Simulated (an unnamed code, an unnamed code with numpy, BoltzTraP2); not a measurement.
## Cu2O (Cuprite): band edges, effective masses and transport

Aim: where do the bands of Cu2O (Cuprite) have their extrema, how heavy are electrons and holes, and what Seebeck coefficient follows?

Main program and level: unnamed code; DFT PBEsol, scalar-relativistic, plane waves, PAW.

The experiments to compare with:

For Cu2O, cuprite (literature value for bulk), “Importance of surface oxygen vacancies for ultrafast hot carrier relaxation and transport in Cu2O” (2021, arxiv:2103.03167) quotes earlier work: band gap (direct band gap, experimental column) 2.17 eV.

“Magneto-absorption spectra of hydrogen-like yellow exciton series in cuprous oxide: excitons in strong magnetic fields” (2018, pmc:5959916) reports for Cu2O, cuprite, by magneto-absorption up to 32 T with exciton level fit (floating-zone single crystal, polished 40 um platelet, [100] orientation, 1.2 K): effective mass (electron, lowest conduction band at Gamma, in m0) 1 m0 [Model-dependent fit of exciton levels in magnetic field; may include polaronic enhancement].

Most raw output is cut from this account.

The database entry behind the starting cell differs from later determinations by our own check (0.1 to 0.3 % short, probably kX units), so it need not match the best structure at ambient conditions.

## 1. Set-up

Symmetry: Pn-3m, No. 224, cubic system. The conventional cell has a = 4.260 Å, b = 4.260 Å, c = 4.260 Å, α = 90.00°, β = 90.00°, γ = 90.00°. Nearest to Cu lie 2 O at 1.84 Å. O has 4 Cu at 1.84 Å nearest. Farther neighbours and most contacts between anions are not listed.

## 2. A first look on a coarse mesh

A coarse mesh with broad smearing shows cheaply whether there is a gap and how far the cell is from rest. The later settings follow from it.

The input, input.yaml:

```yaml
crystal:
  lattice:
    - [4.26, 0.0, 0.0]
    - [0.0, 4.26, 0.0]
    - [0.0, 0.0, 4.26]
  atoms:
    - { symbol: Cu, position: [0.25, 0.25, 0.25] }
    - { symbol: Cu, position: [0.25, 0.75, 0.75] }
    - { symbol: Cu, position: [0.75, 0.75, 0.25] }
    - { symbol: Cu, position: [0.75, 0.25, 0.75] }
    - { symbol: O, position: [0.0, 0.0, 0.0] }
    - { symbol: O, position: [0.5, 0.5, 0.5] }
kpoints:
  mp_grid: { grid: [4, 4, 4] }
hamiltonian:
  xc: pbesol
scf:
  occupations: { method: gaussian, width: 0.05 }
output:
  forces: true
  stress: true
  eigenvalues: true
```

Started as:

```
$ dft run input.yaml --threads 4 --pin off --max-ram 9216MiB --backend cpu --events-out ev --progress --plain --runs-dir out
```

Run time: 0.92 s. Hardware: 4 threads of Arm Neoverse V1, shared host; peak memory 0.42 GiB.

A gap read on the k-mesh alone can miss the band edges.

Numbers from this step:

```
free energy                         : -27473.9113 eV
pressure                            : -3.119 GPa
energy per atom                     : -4578.9852 eV
volume per atom                     : 12.88 Å³
VBM k                               : 0, 0, 0
CBM k                               : 0, 0, 0
gap on the ground-state mesh        : 0.4982 eV
direct gap on the ground-state mesh : 0.4982 eV
```

The cell starts stretched (-3.1 GPa), and the mesh shows a gap of 0.50 eV.

## 3. Run at the given cell

The cell keeps its given size, so that the results do not carry the functional's error in volume. Symmetry or small forces leave the ions in place.

input.yaml: that of step 2 with these lines changed.

```diff
@@ -13,3 +13,3 @@
 kpoints:
-  mp_grid: { grid: [4, 4, 4] }
+  mp_grid: { grid: [8, 8, 8] }
 hamiltonian:
@@ -17,3 +17,3 @@
 scf:
-  occupations: { method: gaussian, width: 0.05 }
+  occupations: { method: gaussian, width: 0.02 }
 output:
@@ -22 +22,2 @@
   eigenvalues: true
+  populations: true
```

Wall time 2.9 s (4 threads); peak memory 0.49 GiB; 11 s of CPU time.

Numbers from this step:

```
free energy     : -27473.9244 eV
pressure        : -3.272 GPa
energy per atom : -4578.9874 eV
```

At this level the gap is 0.50 eV on the k-mesh of the self-consistent run, which can miss the band edges.

## 4. Band mesh and path

A mesh of 12×12×12 points at fixed density shows where the extrema lie and feeds the interpolation.

input.yaml, the sections that differ from step 3:

```yaml
kpoints:
  mp_grid: { grid: [8, 8, 8] }
  band_path:
    path:
      - [[0.0, 0.0, 0.0], [0.0, 0.5, 0.0], [0.5, 0.5, 0.0], [0.0, 0.0, 0.0], [0.5, 0.5, 0.5], [0.0, 0.5, 0.0]]
      - [[0.5, 0.5, 0.5], [0.5, 0.5, 0.0]]
    npoints: 8
scf:
  occupations: { method: gaussian, width: 0.01 }
  n_extra_bands: 12
output:
  eigenvalues: true
  boltztrap: { nscf_kmesh: [12, 12, 12] }
checkpoint:
  read: start.run
  write: ck
  compress: false
  write_wavefunctions: false
  write_every: 100000
# crystal, hamiltonian: as in step 3
```

It took 6.3 s on 4 threads; peak memory 0.49 GiB.

The electronic bands at the labelled points (eV, zero at the Fermi level of the run; v1 is the highest filled band, c1 the lowest empty one):

```
    point     v4     v3     v2     v1    c1    c2    c3    c4
        Γ  -1.80  -0.25  -0.25  -0.25  0.25  0.90  0.90  7.62
  halfway  -1.80  -1.63  -0.40  -0.40  0.78  1.82  2.30  6.67
        X  -1.44  -1.44  -0.65  -0.65  1.97  1.97  3.91  3.91
  halfway  -1.49  -1.49  -0.80  -0.80  1.94  1.94  3.60  3.60
        M  -1.46  -1.46  -0.91  -0.91  1.60  1.60  3.56  3.56
  halfway  -1.74  -1.50  -0.83  -0.53  1.18  2.23  2.87  5.08
        Γ  -1.80  -0.25  -0.25  -0.25  0.25  0.90  0.90  7.62
  halfway  -1.74  -1.11  -1.11  -0.73  1.57  2.85  2.85  4.29
        R  -1.26  -0.82  -0.82  -0.82  2.12  2.12  2.12  4.59
  halfway  -1.52  -1.34  -0.96  -0.82  2.01  2.61  2.76  4.20
        X  -1.44  -1.44  -0.65  -0.65  1.97  1.97  3.91  3.91
jump to R  -1.26  -0.82  -0.82  -0.82  2.12  2.12  2.12  4.59
  halfway  -1.20  -1.20  -1.12  -0.85  1.46  2.98  2.98  3.18
        M  -1.46  -1.46  -0.91  -0.91  1.60  1.60  3.56  3.56
```

The path shows a direct gap of 0.50 eV (valence top at Γ, conduction bottom at Γ).

## 5. Curvature at the band edges

The curvature is taken from levels at small steps around each extremum, in 13 directions and at two step lengths.

input.yaml, the sections that differ from step 4:

```yaml
kpoints:
  mp_grid: { grid: [8, 8, 8] }
output:
  eigenvalues: true
  eigenstates:
    kpoints:
      - [0.0, 0.0, 0.0]
      - [0.005424, 0.0, 0.0]
      - [0.0, 0.005424, 0.0]
      - [0.0, 0.0, 0.005424]
      - [0.003835348, 0.003835348, 0.0]
      - [0.003835348, -0.003835348, 0.0]
      - [0.003835348, 0.0, 0.003835348]
      - [0.003835348, 0.0, -0.003835348]
      [... 151 more points cut here ...]
# crystal, hamiltonian, scf, checkpoint: as in step 4
```

The job ended after 8.7 s (4 threads; peak memory 0.61 GiB).

This step gave:

```yaml
gap: 0.4982 eV
least_direct_gap_at_the_extrema: 0.4982 eV
```

Principal masses from central differences at 0.008 and 0.03 1/Å; none where several bands meet, where no mass tensor could be fitted or where the gap at the point is too small for a parabola. Band extrema:

| band | point | k1 | k2 | k3 | valleys in the zone | degeneracy | E - E_VBM (eV) | direct gap there (eV) | m1 (m_e) | m2 (m_e) | m3 (m_e) | DOS mass of one valley (m_e) | conductivity mass (m_e) | non-parabolicity (1/eV) |
| --- | --- | --- | --- | --- | --- | --- | --- | --- | --- | --- | --- | --- | --- | --- |
| conduction | Γ | 0 | 0 | 0 | 1 | 1 | 0.4982 | 0.4982 | 0.94 | 0.94 | 0.94 | 0.94 | 0.94 | - |
| valence | Γ | 0 | 0 | 0 | 1 | 3 | 0 | 0.4982 | - | - | - | - | - | - |
| valence | R | -0.5 | -0.5 | -0.5 | 1 | 3 | -0.5668 | 2.936 | - | - | - | - | - | - |

Cartesian directions of the cell. Directional masses, by row:

```
      band  point  branch from the edge  offset from the edge (eV)  m along 100 (m_e)  m along 010 (m_e)  m along 001 (m_e)  m along 110 (m_e)  m along 101 (m_e)  m along 011 (m_e)  m along 111 (m_e)
conduction      Γ                     1                          0               0.94               0.94               0.94               0.94               0.94               0.94               0.94
   valence      Γ                     1                          0               3.27               3.27               3.27               3.27               3.27               3.27               3.04
   valence      Γ                     2                          0               3.27               3.27               3.27              0.459              0.459              0.459               0.25
   valence      Γ                     3                          0               0.13               0.13               0.13              0.171              0.171              0.171               0.25
   valence      R                     1                          0               12.2               12.2               12.2               15.6               15.6               15.6               2.28
   valence      R                     2                          0              0.838              0.838              0.838              0.834              0.834              0.834               2.28
   valence      R                     3                          0              0.838              0.838              0.838              0.824              0.824              0.824              0.628
```

Band alignment, in eV, zero at the valence-band maximum:

```csv
,energy (eV)
conduction Γ,0.50
valence Γ,0.00
valence Γ,0.00
valence Γ,0.00
valence R,-0.57
valence R,-0.57
valence R,-0.57
```

The refined gap is 0.498 eV, within a few meV of the value on the ground-state mesh. The valence top is threefold here, which spin–orbit coupling would split.

## 6. Transport from the interpolated bands

The bands are interpolated by star functions and summed on a fine mesh. With rigid bands and one relaxation time τ, the Seebeck coefficient is free of τ and the conductivities scale with it.

This step: DFT PBEsol, scalar-relativistic, plane waves, PAW (unnamed code with numpy post-processing).

This step gave:

| Item | Value |
| --- | --- |
| hole density-of-states mass at 300 K | 3.73 m_e, all valleys |
| electron density-of-states mass at 300 K | 0.951 m_e, all valleys; rough where light |
| gap used | 0.4982 eV |

Rigid bands, constant relaxation time; rows that the mesh does not resolve are left out; x, y and z agree. Transport, by row, the first 40 of 48 rows:

```csv
T (K),"doping (cm^-3, + holes)",mu - E_VBM (eV),S x (uV/K),sigma/tau x (1/(Ω m s)),kappa_e/tau x (W/(m K s)),S² sigma/tau x (W/(m K² s)),"R_H, B along z (cm³/C)",Lorenz number (1e-8 V²/K²),conductivity mass (m_e),minority/majority carriers,mean S with tau ~ 1/DOS (uV/K)
300,-1.00e21,0.8697,-29.2,2.72e19,1.96e14,2.32e10,-0.00624,2.41,1.04,4.40e-16,-16.8
300,-3.00e20,0.6668,-60.6,8.75e18,5.99e13,3.21e10,-0.0208,2.28,0.966,3.80e-12,-38.3
300,-1.00e20,0.5732,-116.4,2.98e18,1.86e13,4.04e10,-0.0624,2.08,0.946,4.20e-10,-86.1
300,-3.00e19,0.5163,-202.6,8.93e17,5.14e12,3.67e10,-0.208,1.92,0.947,1.30e-8,-165.3
300,-1.00e19,0.4802,-291.7,2.97e17,1.66e12,2.53e10,-0.624,1.86,0.949,1.50e-7,-250.7
300,-3.00e18,0.4464,-393.3,8.90e16,4.92e11,1.38e10,-2.08,1.84,0.95,1.90e-6,-350.8
300,-1.00e18,0.4172,-487.4,2.97e16,1.64e11,7.04e9,-6.25,1.84,0.95,1.80e-5,-444.3
300,-1.00e17,0.3574,-683.1,2.97e15,2.06e10,1.39e9,-62.1,2.3,0.949,0.0018,-641.8
300,1.00e17,0.1939,844.8,1.81e15,1.70e10,1.29e9,128,3.13,1.56,0.0018,759.4
300,1.00e18,0.1343,652.7,1.80e16,1.01e11,7.67e9,12.9,1.87,1.56,1.80e-5,602.1
300,3.00e18,0.1058,558.2,5.40e16,3.02e11,1.68e10,4.31,1.86,1.56,2.00e-6,508
300,1.00e19,0.0743,454.8,1.80e17,1.01e12,3.72e10,1.29,1.87,1.57,1.80e-7,404.8
300,3.00e19,0.0448,361.2,5.39e17,3.03e12,7.03e10,0.431,1.88,1.57,1.90e-8,311.6
300,1.00e20,0.01,261.2,1.78e18,1.02e13,1.22e11,0.129,1.91,1.58,1.50e-9,212.9
300,3.00e20,-0.0288,176.6,5.28e18,3.15e13,1.64e11,0.042,1.99,1.6,1.10e-10,131.6
300,1.00e21,-0.0923,100.1,1.69e19,1.08e14,1.70e11,0.0112,2.13,1.66,2.80e-12,63.3
600,-1.00e21,0.8639,-57.7,2.71e19,3.78e14,9.02e10,-0.00625,2.32,1.04,2.90e-8,-34.3
600,-3.00e20,0.6543,-112.7,8.61e18,1.09e14,1.09e11,-0.0208,2.11,0.982,5.50e-6,-78.4
600,-1.00e20,0.5469,-188,2.93e18,3.43e13,1.04e11,-0.0624,1.95,0.962,1.30e-4,-148.1
600,-3.00e19,0.4659,-282.9,8.86e17,1.09e13,7.09e10,-0.207,2.05,0.956,0.0021,-241.2
600,-1.00e19,0.4046,-361.1,3.04e17,6.58e12,3.96e10,-0.591,3.6,0.946,0.02,-329.5
600,-3.00e18,0.349,-355.4,1.16e17,9.97e12,1.47e10,-1.3,14.3,-,0.17,-405.8
600,-1.00e18,0.3198,-229.2,7.87e16,1.38e13,4.13e9,-1.26,29.3,-,0.52,-425.6
600,-1.00e17,0.3044,-104.6,6.93e16,1.55e13,7.58e8,-0.789,37.3,-,0.94,-419.3
600,1.00e17,0.3009,-71.5,6.80e16,1.58e13,3.48e8,-0.633,38.6,-,0.94,-415.3
600,1.00e18,0.2855,85.1,6.60e16,1.62e13,4.78e8,0.173,40.9,-,0.52,-381.8
600,3.00e18,0.2567,346.1,7.82e16,1.39e13,9.37e9,1.33,29.7,-,0.17,-226.8
600,1.00e19,0.2027,501.1,1.76e17,7.66e12,4.43e10,1,7.24,1.63,0.021,229.2
600,3.00e19,0.1462,448.5,5.02e17,7.32e12,1.01e11,0.375,2.43,1.69,0.0024,360.1
600,1.00e20,0.0817,351.1,1.66e18,1.82e13,2.04e11,0.113,1.83,1.7,2.10e-4,292.4
600,3.00e20,0.0181,260.5,4.91e18,5.30e13,3.33e11,0.0369,1.8,1.72,2.00e-5,205.4
600,1.00e21,-0.0663,167.8,1.58e19,1.76e14,4.44e11,0.0102,1.86,1.79,1.20e-6,115.8
900,-1.00e21,0.8535,-84.7,2.69e19,5.46e14,1.93e11,-0.00629,2.25,1.05,1.70e-5,-51.7
900,-3.00e20,0.6319,-153.3,8.48e18,1.59e14,1.99e11,-0.0208,2.09,0.997,9.80e-4,-112.6
900,-1.00e20,0.5062,-227.8,2.94e18,7.04e13,1.52e11,-0.0603,2.66,0.974,0.015,-189.5
900,-3.00e19,0.4096,-253.3,1.09e18,8.01e13,7.01e10,-0.143,8.14,-,0.15,-267.7
900,-1.00e19,0.3611,-174.7,7.12e17,1.10e14,2.18e10,-0.158,17.1,-,0.49,-298.2
900,-3.00e18,0.3415,-106.8,6.32e17,1.22e14,7.21e9,-0.13,21.4,-,0.81,-302.9
900,-1.00e18,0.3358,-83.1,6.16e17,1.25e14,4.25e9,-0.116,22.5,-,0.93,-302.8
900,-1.00e17,0.3332,-71.9,6.09e17,1.26e14,3.15e9,-0.11,23,-,0.99,-302.5
```

Mean of the diagonal. Table of Seebeck coefficient by p-type doping:

```csv
p-type doping (cm^-3),300 K (μV/K),600 K (μV/K),900 K (μV/K)
1.0e17,845,-71.5,-69.4
1.0e18,653,85.1,-57.9
3.0e18,558,346,-31.5
1.0e19,455,501,64.1
3.0e19,361,448,266
1.0e20,261,351,368
3.0e20,177,260,307
1.0e21,100,168,213
```

The density of states has structure finer than the step of the table below, so its rows give means over 0.1 eV, whole bins alone (the curve runs from -1.5 to 1.98 eV). Peaks (eV: height): -1.48: 16.5, -1.22: 12.6, -0.60: 18.4, 1.90: 3.6.

Density of states against energy, zero at the valence-band maximum; means over each step:

```
energy (eV)  density of states (states/eV/cell)
       -1.4                                6.13
       -1.3                                9.15
       -1.2                                10.1
       -1.1                                4.43
       -1.0                                3.24
       -0.9                                2.37
       -0.8                                3.35
       -0.7                                6.15
       -0.6                                12.8
       -0.5                                7.05
       -0.4                                5.25
       -0.3                                3.11
       -0.2                                2.00
       -0.1                                1.20
        0.0                               0.281
        0.1                                   0
        0.2                                   0
        0.3                                   0
        0.4                                   0
        0.5                              0.0393
        0.6                               0.153
        0.7                               0.225
        0.8                               0.286
        0.9                               0.343
        1.0                               0.400
        1.1                               0.451
        1.2                               0.536
        1.3                               0.630
        1.4                               0.749
        1.5                               0.941
        1.6                                1.37
        1.7                                1.79
        1.8                                2.46
        1.9                                3.34
```

The hot, lightly doped rows show conduction by both carriers. Its onset is set by the gap, which a semilocal level does not get right.

Settings: bands on 12×12×12 points, 599 star functions (5 a point), sums on 77×77×77; no shift of the gap.

The thermal density-of-states mass of electrons, 0.95 mₑ, agrees with 0.94 mₑ from the curvature and the valley count.

## 7. BoltzTraP2

A public code on the same bands checks the own sums.

This step: DFT PBEsol, scalar-relativistic, plane waves, PAW; rigid bands, constant relaxation time (BoltzTraP2 26.3.1).

Started as:

```
$ btp2 -vv -n 4 interpolate -m 5 -e -0.2 -E 0.2 boltztrap.boltztrap
$ btp2 -vv -n 4 integrate interpolation.bt2 300:1000:300
```

The job ended after 6.4 s (4 threads; peak memory 0.61 GiB).

(Continued in part 2 of 2.)

[Launcher and loader lines and one remark on files are left out of these logs.]

[Logs are printed without paths, hosts, clocks, repeated set-up lines and the standing remarks that a program may print on its own settings, such as how far it seeks lower states.]

[Hosts, paths, dates, database ids (printed as entryN), source tags and the programs' standing remarks are cut or masked in the printed files.]
